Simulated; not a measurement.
# The AlAs/GaAs superlattice along [001]: levels across the interface, part 2 of 2

How do the two sides of the AlAs/GaAs superlattice along [001] line up?

DFT, LDA, plane-wave PAW, default files, scalar-relativistic.

So far: Set-up; Layer-resolved bands, DOS and potential.

## (2) Layer-resolved bands, DOS and potential (continued)

Shapes are the site's partial DOS without matrix elements, which overweights lines from ligand s bands. Emission peaks, by row:

| line | energy (eV) | height (%) |
| --- | --- | --- |
| Al K-beta | -10.7 | 52.94 |
| Al K-beta | -5.251 | 22.6 |
| Al K-beta | -2.251 | 100 |
| Al K-beta, E along x | -10.7 | 53.47 |
| Al K-beta, E along x | -5.301 | 21.66 |
| Al K-beta, E along x | -2.251 | 100.4 |
| Al K-beta, E along y | -10.7 | 53.47 |
| Al K-beta, E along y | -5.301 | 21.66 |
| Al K-beta, E along y | -2.251 | 100.4 |
| Al K-beta, E along z | -10.7 | 51.89 |
| Al K-beta, E along z | -5.251 | 24.48 |
| Al K-beta, E along z | -2.251 | 99.19 |
| Al L2,3 | -11.1 | 26.49 |
| Al L2,3 | -5.401 | 100 |
| As K-beta valence | -2.101 | 100 |
| As K-beta valence, E along x | -2.101 | 99.93 |
| As K-beta valence, E along y | -2.101 | 99.93 |
| As K-beta valence, E along z | -2.051 | 100.2 |
| As L3-N1 | -10.75 | 100 |
| Ga K-beta valence | -10.7 | 39.67 |
| Ga K-beta valence | -2.301 | 100 |
| Ga K-beta valence, E along x | -10.75 | 40.1 |
| Ga K-beta valence, E along x | -2.301 | 100.4 |
| Ga K-beta valence, E along y | -10.75 | 40.1 |
| Ga K-beta valence, E along y | -2.301 | 100.4 |
| Ga K-beta valence, E along z | -10.7 | 38.81 |
| Ga K-beta valence, E along z | -2.301 | 99.3 |
| Ga L3-N1 | -11.2 | 30.75 |
| Ga L3-N1 | -6.251 | 100 |

Table of broadened DOS, unweighted empty DOS by E, zero at the valence-band maximum; read off at these points:

| E (eV) | broadened DOS, unweighted empty DOS (states/eV/cell) |
| --- | --- |
| -0.93 | 0 |
| -0.83 | 0 |
| -0.63 | 0 |
| -0.53 | 0 |
| -0.33 | 0 |
| -0.23 | 0 |
| -0.03 | 0 |
| 0.07 | 0 |
| 0.27 | 1.6e-4 |
| 0.37 | 6.5e-4 |
| 0.47 | 0.00228 |
| 0.67 | 0.0191 |
| 0.77 | 0.0471 |
| 0.97 | 0.222 |
| 1.07 | 0.421 |
| 1.27 | 1.14 |
| 1.37 | 1.65 |
| 1.57 | 2.86 |
| 1.67 | 3.58 |
| 1.87 | 5.30 |
| 1.97 | 6.28 |
| 2.07 | 7.29 |
| 2.27 | 9.37 |
| 2.37 | 10.3 |
| 2.57 | 11.5 |
| 2.67 | 11.5 |
| 2.87 | 10.9 |
| 2.97 | 10.4 |
| 3.17 | 9.01 |
| 3.27 | 8.29 |

The spectra weight each projected shell by its atomic cross section (Dirac–Hartree–Slater) and angular factor, for unpolarised light with the analyser at 54.7° from the beam. Broadening, on top of any smearing of the DOS itself: a Gaussian of 0.45 eV and a Lorentzian of 0.1 eV plus 0.03 times the binding energy (full widths), Fermi edge at 300 K. Curves are cut 10 eV under the photon energy, above any shell that the free atom's threshold puts out of reach, or at the lower edge of the window: 11.2 eV at 21.2 eV, 16.7 eV at 40.8 eV, 16.7 eV at 100 eV, 16.7 eV at 1486.7 eV and 16.7 eV at 5950 eV. Dipole terms alone, which is rough above 3 keV; no background, satellites or final-state effects.

Share of each shell in the spectrum's area (%), by photon energy:

| shell | 21.2 eV | 40.8 eV | 100 eV | 1486.7 eV | 5950 eV |
| --- | --- | --- | --- | --- | --- |
| Al 3s | 1.2 | 2.5 | 0.5 | 1.3 | 2.3 |
| Al 3p | 1.1 | 3.3 | 0.8 | 0.3 | 0.1 |
| As 4s | 0.1 | 4.5 | 1.9 | 11.7 | 40.6 |
| As 4p | 91.6 | 13.8 | 1.9 | 17.1 | 25.5 |
| Ga 4s | 0.1 | 1.4 | 0.5 | 2.9 | 9.6 |
| Ga 4p | 5.9 | 1.2 | 0.2 | 1.7 | 2.4 |
| Ga 3d | 0.0 | 73.4 | 94.1 | 64.9 | 19.5 |

Regions along c: AlAs middle from 2.8 to 6.9 Å, GaAs middle from 14.0 to 18.0 Å.

States with weight above 0.08 nearest the zero at M of the zone, within the window kept, -6.8 to 4.2 eV (levels that the program groups as degenerate share a row):

| E (eV) | weight, total | weight, AlAs middle | weight, GaAs middle |
| --- | --- | --- | --- |
| -2.50 | 1.00 | 0.17 | 0.13 |
| -2.50 | 1.00 | 0.23 | 0.20 |
| -2.49 | 2.00 | 0.38 | 0.35 |
| 1.23 | 1.00 | 0.20 | 0.07 |
| 1.26 | 1.00 | 0.33 | 0.14 |
| 1.84 | 2.00 | 0.31 | 0.40 |
| 2.37 | 1.00 | 0.13 | 0.06 |
| 2.43 | 1.00 | 0.09 | 0.08 |
| 2.44 | 1.00 | 0.30 | 0.37 |
| 2.50 | 1.00 | 0.13 | 0.28 |

States with weight above 0.08 nearest the zero at Γ of the zone, within the window kept, -6.8 to 4.2 eV (levels that the program groups as degenerate share a row):

| E (eV) | weight, total | weight, AlAs middle | weight, GaAs middle |
| --- | --- | --- | --- |
| -1.68 | 2.00 | 0.30 | 0.22 |
| -1.66 | 2.00 | 0.46 | 0.47 |
| -0.75 | 2.00 | 0.73 | 0.32 |
| -0.68 | 2.00 | 0.14 | 0.24 |
| -0.04 | 2.00 | 0.15 | 0.59 |
| 0.00 | 1.00 | 0.15 | 0.21 |
| 0.99 | 1.00 | 0.12 | 0.15 |
| 1.14 | 1.00 | 0.38 | 0.09 |
| 1.35 | 1.00 | 0.07 | 0.21 |
| 1.47 | 1.00 | 0.04 | 0.39 |

The largest force component on a free atom is 0.002 eV/Å, so the atoms are at rest for these settings too.

## (3) An end member: AlAs

System of this step: AlAs. It takes space group I-4m2 (No. 119, tetragonal). Conventional cell: a = 4.003 Å, b = 4.003 Å, c = 5.591 Å, α = 90.00°, β = 90.00°, γ = 90.00°. Al has 4 As at 2.44 Å nearest. As has 4 Al at 2.44 Å nearest. Farther neighbours are not listed.

The pure end member fixes one end of the scale.

The input, input.yaml:

```yaml
crystal:
  lattice:
    - [4.0027900669, 0.0, 0.0]
    - [0.0, 4.0027900669, 0.0]
    - [0.0, 0.0, 5.5911844902]
  atoms:
    - { symbol: Al, position: [0.0, 0.0, 0.0] }
    - { symbol: As, position: [0.5, 0.0, 0.25] }
    - { symbol: Al, position: [0.5, 0.5, 0.5] }
    - { symbol: As, position: [0.0, 0.5, 0.75] }
kpoints:
  mp_grid: { grid: [8, 8, 6] }
scf:
  occupations: { method: fermi_dirac, width: 0.02 }
  n_extra_bands: 8
hamiltonian:
  xc: lda
  pseudopotentials: { kind: paw }
output:
  forces: true
  stress: true
  write_potential: true
  volumetric_format: []
  dos:
    projected: true
    de: 0.05
    e_range: [-30, 12]
    nscf_kmesh: { grid: [12, 12, 8] }
```

Command:

```console
$ dft run input.yaml --threads 2 --pin off --max-ram 8192MiB --backend cpu --events-out ev --progress --plain --runs-dir out
```

The job ended after 22 s (2 threads of Intel Xeon at 2.80GHz (Skylake/Cascade Lake), shared host; peak memory 0.44 GiB).

This step gave:

```yaml
free_energy: -10574.9805 eV
fermi_energy: 6.922 eV
symmetry_operations: 16
pressure: -0.3383 GPa
gap_on_the_k_mesh: 1.253 eV
share_of_occupied_states_in_no_projected_shell: 0.0062 of the occupied states in the window
```

This run's widths, added to any smearing of the DOS itself: Gaussian 0.2 eV, Lorentzian 0.2 eV. Intensity against binding energy, zero at the valence-band maximum; values in % of the maximum within 13 eV:

| binding energy (eV) | 21.2 eV | 100 eV | 1486.7 eV | 8047.8 eV |
| --- | --- | --- | --- | --- |
| -1.0 | 1.50 | 0.784 | 0.915 | 0.356 |
| -0.5 | 2.70 | 1.32 | 1.60 | 0.605 |
| 0.0 | 10.2 | 4.30 | 5.80 | 2.11 |
| 0.5 | 46.1 | 19.5 | 26.1 | 9.35 |
| 1.0 | 91.1 | 42.3 | 51.8 | 18.6 |
| 1.5 | 94.5 | 48.6 | 54.8 | 20.0 |
| 2.0 | 95.3 | 53.5 | 56.4 | 20.9 |
| 2.5 | 74.8 | 45.3 | 45.5 | 17.3 |
| 3.0 | 61.6 | 38.8 | 38.9 | 15.4 |
| 3.5 | 37.8 | 24.9 | 25.1 | 10.6 |
| 4.0 | 21.5 | 16.1 | 17.2 | 8.35 |
| 4.5 | 30.8 | 24.1 | 25.1 | 11.9 |
| 5.0 | 74.7 | 59.1 | 58.3 | 24.9 |
| 5.5 | 39.3 | 30.5 | 29.4 | 11.8 |
| 6.0 | 4.54 | 3.62 | 3.55 | 1.56 |
| 6.5 | 1.89 | 1.62 | 1.61 | 0.800 |
| 7.0 | 1.13 | 1.11 | 1.11 | 0.637 |
| 7.5 | 0.782 | 0.966 | 0.967 | 0.644 |
| 8.0 | 0.594 | 1.02 | 1.02 | 0.777 |
| 8.5 | 0.487 | 1.30 | 1.30 | 1.11 |
| 9.0 | 0.443 | 2.12 | 2.11 | 1.96 |
| 9.5 | 0.523 | 5.31 | 5.31 | 5.19 |
| 10.0 | 2.40 | 56.8 | 57.4 | 57.8 |
| 10.5 | 5.66 | 93.5 | 92.4 | 91.2 |
| 11.0 | 3.66 | 48.4 | 46.3 | 44.5 |
| 11.5 | - | 26.4 | 24.9 | 23.4 |
| 12.0 | - | 7.58 | 7.23 | 6.72 |
| 12.5 | - | 1.67 | 1.62 | 1.51 |
| 13.0 | - | 0.909 | 0.884 | 0.813 |

From the valence-band maximum. Planar mean, electrostatic potential against z:

| z (Å) | planar mean, electrostatic potential (eV) |
| --- | --- |
| 0.00 | -1.09 |
| 0.14 | -1.15 |
| 0.28 | -1.30 |
| 0.42 | -1.58 |
| 0.56 | -1.93 |
| 0.70 | -2.08 |
| 0.84 | -1.81 |
| 0.98 | -1.25 |
| 1.12 | -0.607 |
| 1.26 | -0.0988 |
| 1.54 | -0.0988 |
| 1.68 | -0.607 |
| 1.82 | -1.25 |
| 1.96 | -1.81 |
| 2.10 | -2.08 |
| 2.24 | -1.93 |
| 2.38 | -1.58 |
| 2.52 | -1.30 |
| 2.66 | -1.15 |
| 2.80 | -1.09 |
| 2.94 | -1.15 |
| 3.08 | -1.30 |
| 3.21 | -1.58 |
| 3.35 | -1.93 |
| 3.49 | -2.08 |
| 3.63 | -1.81 |
| 3.77 | -1.25 |
| 3.91 | -0.607 |
| 4.19 | 0.0968 |
| 4.33 | -0.0988 |
| 4.47 | -0.607 |
| 4.61 | -1.25 |
| 4.75 | -1.81 |
| 4.89 | -2.08 |
| 5.03 | -1.93 |
| 5.17 | -1.58 |
| 5.31 | -1.30 |
| 5.45 | -1.15 |

Recipe: projected DOS times atomic cross section and asymmetry factor (unpolarised light, 54.7° from the beam), occupied states only, Fermi edge at 77 K, a Lorentzian width of 0.2 eV growing by 0 eV per eV of binding energy, and a resolution of 0.2 eV. Curves are cut 10 eV under the photon energy, above any shell that the free atom's threshold puts out of reach, or at the lower edge of the window: 11.2 eV at 21.2 eV, 13.5 eV at 100 eV, 13.5 eV at 1486.7 eV and 13.5 eV at 8047.8 eV. Matrix elements of the solid and inelastic losses aren't modelled, nor non-dipole terms, which matter above 3 keV.

How the area divides among the shells (%):

| shell | 21.2 eV | 100 eV | 1486.7 eV | 8047.8 eV |
| --- | --- | --- | --- | --- |
| Al 3s | 2.4 | 16.5 | 8.2 | 5.8 |
| Al 3p | 2.2 | 24.3 | 1.8 | 0.3 |
| As 4s | 0.2 | 29.5 | 35.7 | 61.7 |
| As 4p | 95.2 | 29.7 | 54.4 | 32.2 |

## (4) An end member: GaAs

System of this step: GaAs. The structure is tetragonal, space group I-4m2 (No. 119). Conventional cell: a = 4.003 Å, b = 4.003 Å, c = 5.542 Å, α = 90.00°, β = 90.00°, γ = 90.00°. Nearest to Ga lie 4 As at 2.43 Å. Nearest to As lie 4 Ga at 2.43 Å. Farther neighbours are not listed.

input.yaml, the sections that differ from step 3:

```yaml
crystal:
  lattice:
    - [4.0027900669, 0.0, 0.0]
    - [0.0, 4.0027900669, 0.0]
    - [0.0, 0.0, 5.5422885791]
  atoms:
    - { symbol: Ga, position: [0.0, 0.0, 0.0] }
    - { symbol: As, position: [0.5, 0.0, 0.25] }
    - { symbol: Ga, position: [0.5, 0.5, 0.5] }
    - { symbol: As, position: [0.0, 0.5, 0.75] }
# kpoints, scf, hamiltonian, output: as in step 3
```

Wall time 28 s (2 threads); peak memory 0.5 GiB.

This step gave:

| Property | Result |
| --- | --- |
| free energy | -16962.5853 eV |
| Fermi energy | 8.353 eV |
| pressure | -0.7075 GPa |
| gap on the k-mesh | 0.3327 eV |
| share of occupied states in no projected shell | 0.002 of the occupied states in the window |

The DOS has structure finer than the step of the table below, so its rows give means over 1 eV, whole bins alone (the curve runs from -16.6 to 5.39 eV). Peaks (eV: height): total -15.0: 83.2; As 4p -6.7: 2.50, -3.8: 1.54, -2.5: 1.98, 2.3: 1.10; Ga 4p -10.5: 0.838, -2.6: 1.03, 2.3: 1.23, 4.3: 2.26; As 4s -15.1: 1.19, -10.5: 2.31, 2.3: 0.430; Ga 4s -11.1: 0.353, -6.7: 2.67, 2.3: 0.883.

Table of DOS by E, zero at the valence-band maximum; means over each step; values in states/eV/cell:

| E (eV) | total | As 4p | Ga 4p | As 4s | Ga 4s | Ga 3d |
| --- | --- | --- | --- | --- | --- | --- |
| -16 | 0 | 0 | 0 | 0 | 0 | 0 |
| -15 | 20.0 | 0.0671 | 0.0239 | 0.124 | 0.00613 | 19.8 |
| -14 | 0 | 0 | 0 | 0 | 0 | 0 |
| -13 | 0.171 | 0.00398 | 0.0174 | 0.0919 | 0.0549 | 0.00186 |
| -12 | 0.991 | 0.0379 | 0.187 | 0.524 | 0.211 | 0.0256 |
| -11 | 2.51 | 0.0584 | 0.554 | 1.54 | 0.253 | 0.0949 |
| -10 | 0.331 | 0.00182 | 0.0818 | 0.227 | 0.00638 | 0.0137 |
| -9 | 0 | 0 | 0 | 0 | 0 | 0 |
| -8 | 0 | 0 | 0 | 0 | 0 | 0 |
| -7 | 1.61 | 0.690 | 0.106 | 0.0550 | 0.746 | 0.00365 |
| -6 | 1.35 | 0.578 | 0.124 | 0.127 | 0.512 | 0.00664 |
| -5 | 0.544 | 0.238 | 0.0502 | 0.0814 | 0.168 | 0.00413 |
| -4 | 1.43 | 0.798 | 0.457 | 0.0597 | 0.105 | 0.00703 |
| -3 | 2.59 | 1.55 | 0.856 | 0.0568 | 0.112 | 0.0114 |
| -2 | 2.79 | 1.82 | 0.837 | 0.0353 | 0.0677 | 0.0155 |
| -1 | 1.54 | 1.11 | 0.381 | 0.00970 | 0.0187 | 0.0116 |
| 0 | 0.132 | 0.106 | 0.0223 | 4.0e-4 | 7.0e-4 | 0.00131 |
| 1 | 0.224 | 0.0403 | 0.0709 | 0.0420 | 0.0593 | 4.7e-4 |
| 2 | 2.60 | 0.673 | 0.817 | 0.313 | 0.584 | 0.00563 |
| 3 | 1.98 | 0.563 | 0.637 | 0.193 | 0.362 | 0.00334 |
| 4 | 2.60 | 0.612 | 1.32 | 0.125 | 0.186 | 0.00374 |

From the valence-band maximum. Planar mean, electrostatic potential against z:

| z (Å) | planar mean, electrostatic potential (eV) |
| --- | --- |
| 0.00 | -2.46 |
| 0.14 | -2.46 |
| 0.28 | -2.43 |
| 0.42 | -2.48 |
| 0.55 | -2.64 |
| 0.69 | -2.65 |
| 0.83 | -2.28 |
| 0.97 | -1.64 |
| 1.11 | -1.01 |
| 1.25 | -0.522 |
| 1.52 | -0.522 |
| 1.66 | -1.01 |
| 1.80 | -1.64 |
| 1.94 | -2.28 |
| 2.08 | -2.65 |
| 2.22 | -2.64 |
| 2.36 | -2.48 |
| 2.49 | -2.43 |
| 2.63 | -2.46 |
| 2.77 | -2.46 |
| 2.91 | -2.46 |
| 3.05 | -2.43 |
| 3.19 | -2.48 |
| 3.33 | -2.64 |
| 3.46 | -2.65 |
| 3.60 | -2.28 |
| 3.74 | -1.64 |
| 3.88 | -1.01 |
| 4.16 | -0.335 |
| 4.30 | -0.522 |
| 4.43 | -1.01 |
| 4.57 | -1.64 |
| 4.71 | -2.28 |
| 4.85 | -2.65 |
| 4.99 | -2.64 |
| 5.13 | -2.48 |
| 5.27 | -2.43 |
| 5.40 | -2.46 |

The spectra weight each projected shell by its atomic cross section (Dirac–Hartree–Slater) and angular factor, for linear light with the analyser at 30° from the polarisation. Broadening, on top of any smearing of the DOS itself: a Gaussian of 0.35 eV and a Lorentzian of 0.2 eV plus 0.08 times the binding energy (full widths), Fermi edge at 20 K. Curves are cut 10 eV under the photon energy, above any shell that the free atom's threshold puts out of reach, or at the lower edge of the window: 11.2 eV at 21.2 eV, 16.6 eV at 40.8 eV, 16.6 eV at 1486.7 eV and 16.6 eV at 9251.7 eV. Dipole terms alone, which is rough above 3 keV; no background, satellites or final-state effects.

Share of each shell in the spectrum's area (%), by photon energy:

| shell | 21.2 eV | 40.8 eV | 1486.7 eV | 9251.7 eV |
| --- | --- | --- | --- | --- |
| Ga 4s | 0.2 | 3.6 | 4.5 | 22.7 |
| Ga 4p | 11.8 | 2.2 | 2.4 | 2.7 |
| Ga 3d | 0.0 | 75.0 | 72.8 | 11.2 |
| As 4s | 0.1 | 5.8 | 9.1 | 48.7 |
| As 4p | 87.9 | 13.4 | 11.2 | 14.7 |

Cross sections used, in Mb an electron:

| shell | 21.2 eV | 40.8 eV | 1486.7 eV | 9251.7 eV |
| --- | --- | --- | --- | --- |
| Ga 4s | 0.0091 | 0.067 | 5.8e-4 | 1.2e-5 |
| Ga 4p | 0.35 | 0.035 | 2.1e-4 | 1.3e-6 |
| Ga 3d | - | 0.40 | 0.0015 | 1.2e-6 |
| As 4s | 0.0061 | 0.082 | 9.1e-4 | 2.0e-5 |
| As 4p | 1.3 | 0.10 | 5.2e-4 | 3.5e-6 |

## (5) Summary of results

| Item | Value |
| --- | --- |
| valence top of GaAs above that of AlAs | +0.54 eV (mean potential over one period in the middle of each side, tied to the strained bulks) |
| gaps of the strained bulks | AlAs 1.25 eV, GaAs 0.33 eV |

What this shows: The valence top of GaAs above that of AlAs comes to +0.54 eV. Step by step: the mean potential in the middle of the AlAs side and of the GaAs side, each less its bulk's mean potential counted from that bulk's valence top, puts the two valence tops at -0.28 and +0.26 eV on the superlattice's scale. A full set of core levels wasn't obtained in this session. At 21.2 eV the valence spectrum has its highest listed peaks within 10.8 eV at 1.7 eV (As 4p) and 5.5 eV (As 4p). At 1486.7 eV the valence spectrum has its highest listed peaks within 13 eV at 2.3 eV (As 4p), 5.5 eV (As 4p), 6.3 eV (mixed, As 4p leading) and 10.7 eV (As 4s), and the deeper Ga 3d line at 14.8 eV is higher still (without the spin–orbit splitting that a measurement shows). The shell named is the one with most of the intensity, cross sections included, not always the one with most states there. In the main run, from 1486.7 eV towards hard X-rays the As 4s share grows by 29 points, as its cross section falls more slowly with photon energy than those of the shells it gains on. Semilocal functionals put filled localised shells such as Ga 3d too near the top of the filled states. The offset carries the semilocal error of both valence tops and lacks spin–orbit coupling, and each side is only a few planes thick. Semilocal gaps are too small as a rule.

[Logs are printed without paths, hosts, clocks, repeated set-up lines and the standing remarks that a program may print on its own settings, such as how far it seeks lower states.]

[Hosts, paths, dates, database ids (printed as entryN), source tags and the programs' standing remarks are cut or masked in the printed files.]

[Maps of the electrostatic potential energy from the program leave out the sawtooth potential of an applied field or a dipole correction, so their vacuum need not be flat; work functions include it.]
